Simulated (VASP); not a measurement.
# Zero-width energy, density of states and free energy at 0.2 eV smearing for molybdenum

## Problem

Calculations for metals smear the occupation of levels near the Fermi energy so that sums over a finite k mesh converge. With Fermi-Dirac smearing the width σ is an electronic temperature, k_BT = σ. The free energy therefore carries two useful quantities: the energy at zero width, needed for comparing structures, and the density of states at the Fermi level, which sets the electronic heat capacity.

Body-centred cubic molybdenum, with one atom in the cell, has been computed at three widths. Cell, cutoff and k mesh are the same throughout. Starting structures of one or more of these runs were taken from the Crystallography Open Database.

| quantity | symbol | value | unit | origin |
| --- | --- | --- | --- | --- |
| withheld smearing width | σ^* | 0.2 | eV | setting of the series |
| reference taken off all free energies | F_ref | −12.2 | eV an atom | chosen round value |
| pressure of the cell, which is held fixed in all rows (context) | P | −9.0 | GPa | computed [1] |
| functional for which the PAW data sets were made (context) | PAW | PBE | – | setting of the runs |

[1] Computed: VASP 6.6.1, plane waves and PAW, Kohn-Sham DFT, LDA.

Constants: N_A = 6.0221×10²³ 1/mol; k_B = 1.3806×10⁻²³ J/K; k_B = 8.6173×10⁻⁵ eV/K.

The computed free energies follow, with X = 100σ² (σ in eV). The columns u and w are deviations of X and F from their means, and the sums of the last two columns are S_xx and S_xy.

Free energy an atom less the reference; u = X less its mean, w = F less its mean; the sums of the last two columns are S_xx and S_xy (computed: VASP 6.6.1, plane waves and PAW, Kohn-Sham DFT, LDA):

| σ (eV) | X | F (meV) | u | w | u² | u·w |
| --- | --- | --- | --- | --- | --- | --- |
| 0.01 | 0.01 | 4.84 | −0.410 | 4.407 | 0.16810 | −1.8069 |
| 0.05 | 0.25 | 1.79 | −0.170 | 1.357 | 0.02890 | −0.2307 |
| 0.1 | 1.00 | −5.33 | 0.580 | −5.763 | 0.33640 | −3.3425 |
| sum | 1.26 | 1.30 |  |  | 0.53340 | −5.3801 |
| mean | 0.420 | 0.433 |  |  |  |  |

1. Derive how F, E and (E + F)/2 depend on a small width σ.
2. Find the energy at zero width, the density of states g at the Fermi level and the bare heat-capacity coefficient γ.
3. Predict the free energy at σ* = 0.2 eV, with its standard error.
4. Test g against the electronic entropy, and the prediction against a full calculation.

## Entropy of smeared electrons

The starting point is the entropy of independent fermions. With x = (ε − μ)/σ and f = 1/(eˣ + 1), and with g(ε) counting both spins,

S = k_B σ ∫ g(μ + σx) h(x) dx

h(x) = −f ln f − (1 − f) ln(1 − f) = ln(1 + e⁻ˣ) + x/(eˣ + 1)

The function h is even and falls off within a few units of x. The first approximation is to take g as constant over that range. Two integrals remain:

∫₀^∞ ln(1 + e⁻ˣ) dx = 1 − 1/2² + 1/3² − … = π²/12

∫₀^∞ x/(eˣ + 1) dx = 1 − 1/2² + 1/3² − … = π²/12

Their sum is doubled for negative x, which gives

S = (π²/3) g k_B σ

F is stationary with respect to orbitals and occupations, so at fixed cell and electron number dF/dT = −S, or dF/dσ = −S/k_B. Integration from zero width, followed by E = F + TS, yields

F = E₀ − (π²/6) g σ²

E = E₀ + (π²/6) g σ²

The mean (E + F)/2 is thus free of the σ² term.

If g varies, its linear term drops out because h is even, and the next term in F is Bσ⁴. Then TS = −σ dF/dσ contains −4Bσ⁴, E contains −3Bσ⁴, and

(E + F)/2 = E₀ − Bσ⁴

The quartic errors of F and of (E + F)/2 are equal in size and opposite in sign.

## The line through three widths

In the variable X the law is a straight line with intercept E₀ and slope b = −(π²/6) g/100. Least squares gives

b = S_xy/S_xx = (−5.3801)/0.53340 = −10.09 meV

E₀ − F_ref = 0.433 − (−10.09) × 0.420 = 4.671 meV

With F_ref = −12.2 eV, the zero-width energy is −12.1953 eV an atom.

Residuals of the line, F less (intercept + slope × X) (arithmetic):

| X | F | line | residual |
| --- | --- | --- | --- |
| 0.01 | 4.84 | 4.570 | 0.270 |
| 0.25 | 1.79 | 2.149 | −0.359 |
| 1.00 | −5.33 | −5.419 | 0.089 |

The scatter s is the root of the sum of squared residuals divided by n − 2 = 1, which is 0.46 meV. With one degree of freedom, it cannot separate curvature from noise.

## Density of states and heat capacity

The factor 10⁻³ turns meV into eV, and the factor 100 turns X back into σ²:

g = −(6/π²) × (−10.09) × 10⁻³ × 100 = 0.613 states/eV an atom

In γ = (π²/3) g k_B², one k_B is taken in eV/K to cancel the unit of g and the other in J/K. Avogadro's constant converts to a mole, and 10³ to mJ:

γ = (π²/3) × 0.613 × (8.6173×10⁻⁵) × (1.3806×10⁻²³) × (6.0221×10²³) × 10³ = 1.44 mJ/(mol K²)

This is a bare electronic value; coupling to phonons raises the measured coefficient above it. It also belongs to the cell as set, which is under tension and not at the equilibrium volume of this functional.

The entropy term gives g separately at each width, through g = 3TS/(π²σ²).

Density of states read row by row from the entropy term, g = 3TS/(π²σ²) with TS = 2[(E + F)/2 − F] (computed: VASP 6.6.1, plane waves and PAW, Kohn-Sham DFT, LDA):

| σ (eV) | TS (meV an atom) | g (states/eV) |
| --- | --- | --- |
| 0.01 | 0.41 | 1.23 |
| 0.05 | 5.21 | 0.63 |
| 0.1 | 18.59 | 0.56 |

Since TS is printed rounded, recalculation can shift the last digits of g. The two wider rows lie near 0.6 states/eV and support the slope. The narrowest row gives twice as much because there the mesh resolves single levels, not a smooth density of states.

## Prediction at 0.2 eV

The electronic temperature and the abscissa are

T* = 0.2/(8.6173×10⁻⁵) = 2320 K

X* = 100 × 0.2² = 4.000

and the line gives

F* − F_ref = 4.671 + (−10.09) × 4.000 = −35.69 meV

The standard error combines the scatter of a new point, the error of the mean and the error of the slope carried out to X*:

σ_pred = s √[1 + 1/n + (X* − X̄)²/S_xx]

σ_pred = 0.46 × √[1 + 1/3 + (4.000 − 0.420)²/0.53340] = 2.3 meV

The last term under the root, 24.03, dominates because X* lies far outside the fitted range.

| step | symbol | value | unit |
| --- | --- | --- | --- |
| slope in X | b | −10.09 | meV |
| energy at zero width, less the reference | E_0 | 4.671 | meV |
| scatter about the line | s | 0.46 | meV |
| density of states at the Fermi level, an atom | g | 0.613 | states/eV |
| bare Sommerfeld coefficient | γ | 1.44 | mJ/(mol K²) |
| electronic temperature of the withheld width | T^* | 2320 | K |
| X at the withheld width | X^* | 4.000 | – |
| predicted free energy, less the reference | F^* | −35.69 | meV |
| standard error of a prediction at the withheld row | σ_pred | 2.3 | meV |

## Test against the full calculation

The reference is a run at the withheld width with the same density functional and settings. It tests the Sommerfeld law, not the functional.

| quantity | this estimate | held against | unit | estimate less reference |
| --- | --- | --- | --- | --- |
| free energy at σ = 0.2 eV, less the reference | −35.69 | −34.33 (a) | meV | −1.4 |
| energy at zero width, against (E + F)/2 of the withheld run | 4.671 | 6.38 (a) | meV | −1.71 |

(a) Full calculation of the withheld width, by VASP 6.6.1, plane waves and PAW, Kohn-Sham DFT, LDA.

The predicted free energy is 1.4 meV too low, which is agreement within the standard error. The zero-width energy is 1.71 meV below its reference, but that reference is itself approximate, as a still wider smearing shows.

Further members of the series, neither fitted nor withheld (wider than the withheld row) (computed: VASP 6.6.1, plane waves and PAW, Kohn-Sham DFT, LDA):

| σ (eV) | F less the reference (meV) |
| --- | --- |
| 0.5 | −300.48 |

At 0.5 eV, X is 25 and the line falls about 250 meV below E₀, while the computed free energy falls about 300 meV. B is therefore negative. This fits the known band structure: the Fermi level of molybdenum lies in a valley of the density of states, and a wide smearing reaches its flanks. Scaling the missing 50 meV by (0.2/0.5)⁴, about 1/40, puts the quartic term at roughly −1 meV for 0.2 eV. By the derivation, (E + F)/2 is then about 1 meV too high there. The full calculations show such a rise: (E + F)/2 goes up by about 2 meV from 0.1 to 0.2 eV, and by about 50 meV more up to 0.5 eV.

The same term should place the computed free energy below the line, yet it lies above. The narrowest row has made the line too steep: the two wider rows alone give a slope near −9.5 meV. The close prediction thus rests partly on two errors of opposite sign. At 0.5 eV the simple law is no longer usable for this metal.

## The input that limits the accuracy

The weakest input is the free energy at 0.01 eV, which lies about 0.8 meV above the line through the other two rows. Differentiating the least-squares formulas with respect to one free energy Fᵢ gives

∂b/∂Fᵢ = uᵢ/S_xx

∂F*/∂Fᵢ = 1/n + (X* − X̄) uᵢ/S_xx

For the narrowest row, an error of +1 meV makes the slope steeper by about 0.8 meV, raises g by about 8% and lowers the predicted free energy by about 2.4 meV. A denser k mesh would reduce this error; the quartic term would remain.

Measured cost of this study's runs, whether or not they are used above (VASP, SCF, LDA, Mo, 1 atom, k-mesh 9×9×9, cutoff 400 eV): 5 runs, 2.4 to 2.6 s each, on 2 MPI ranks of Intel Xeon Platinum 8259CL at 2.50GHz (Skylake/Cascade Lake), shared host.
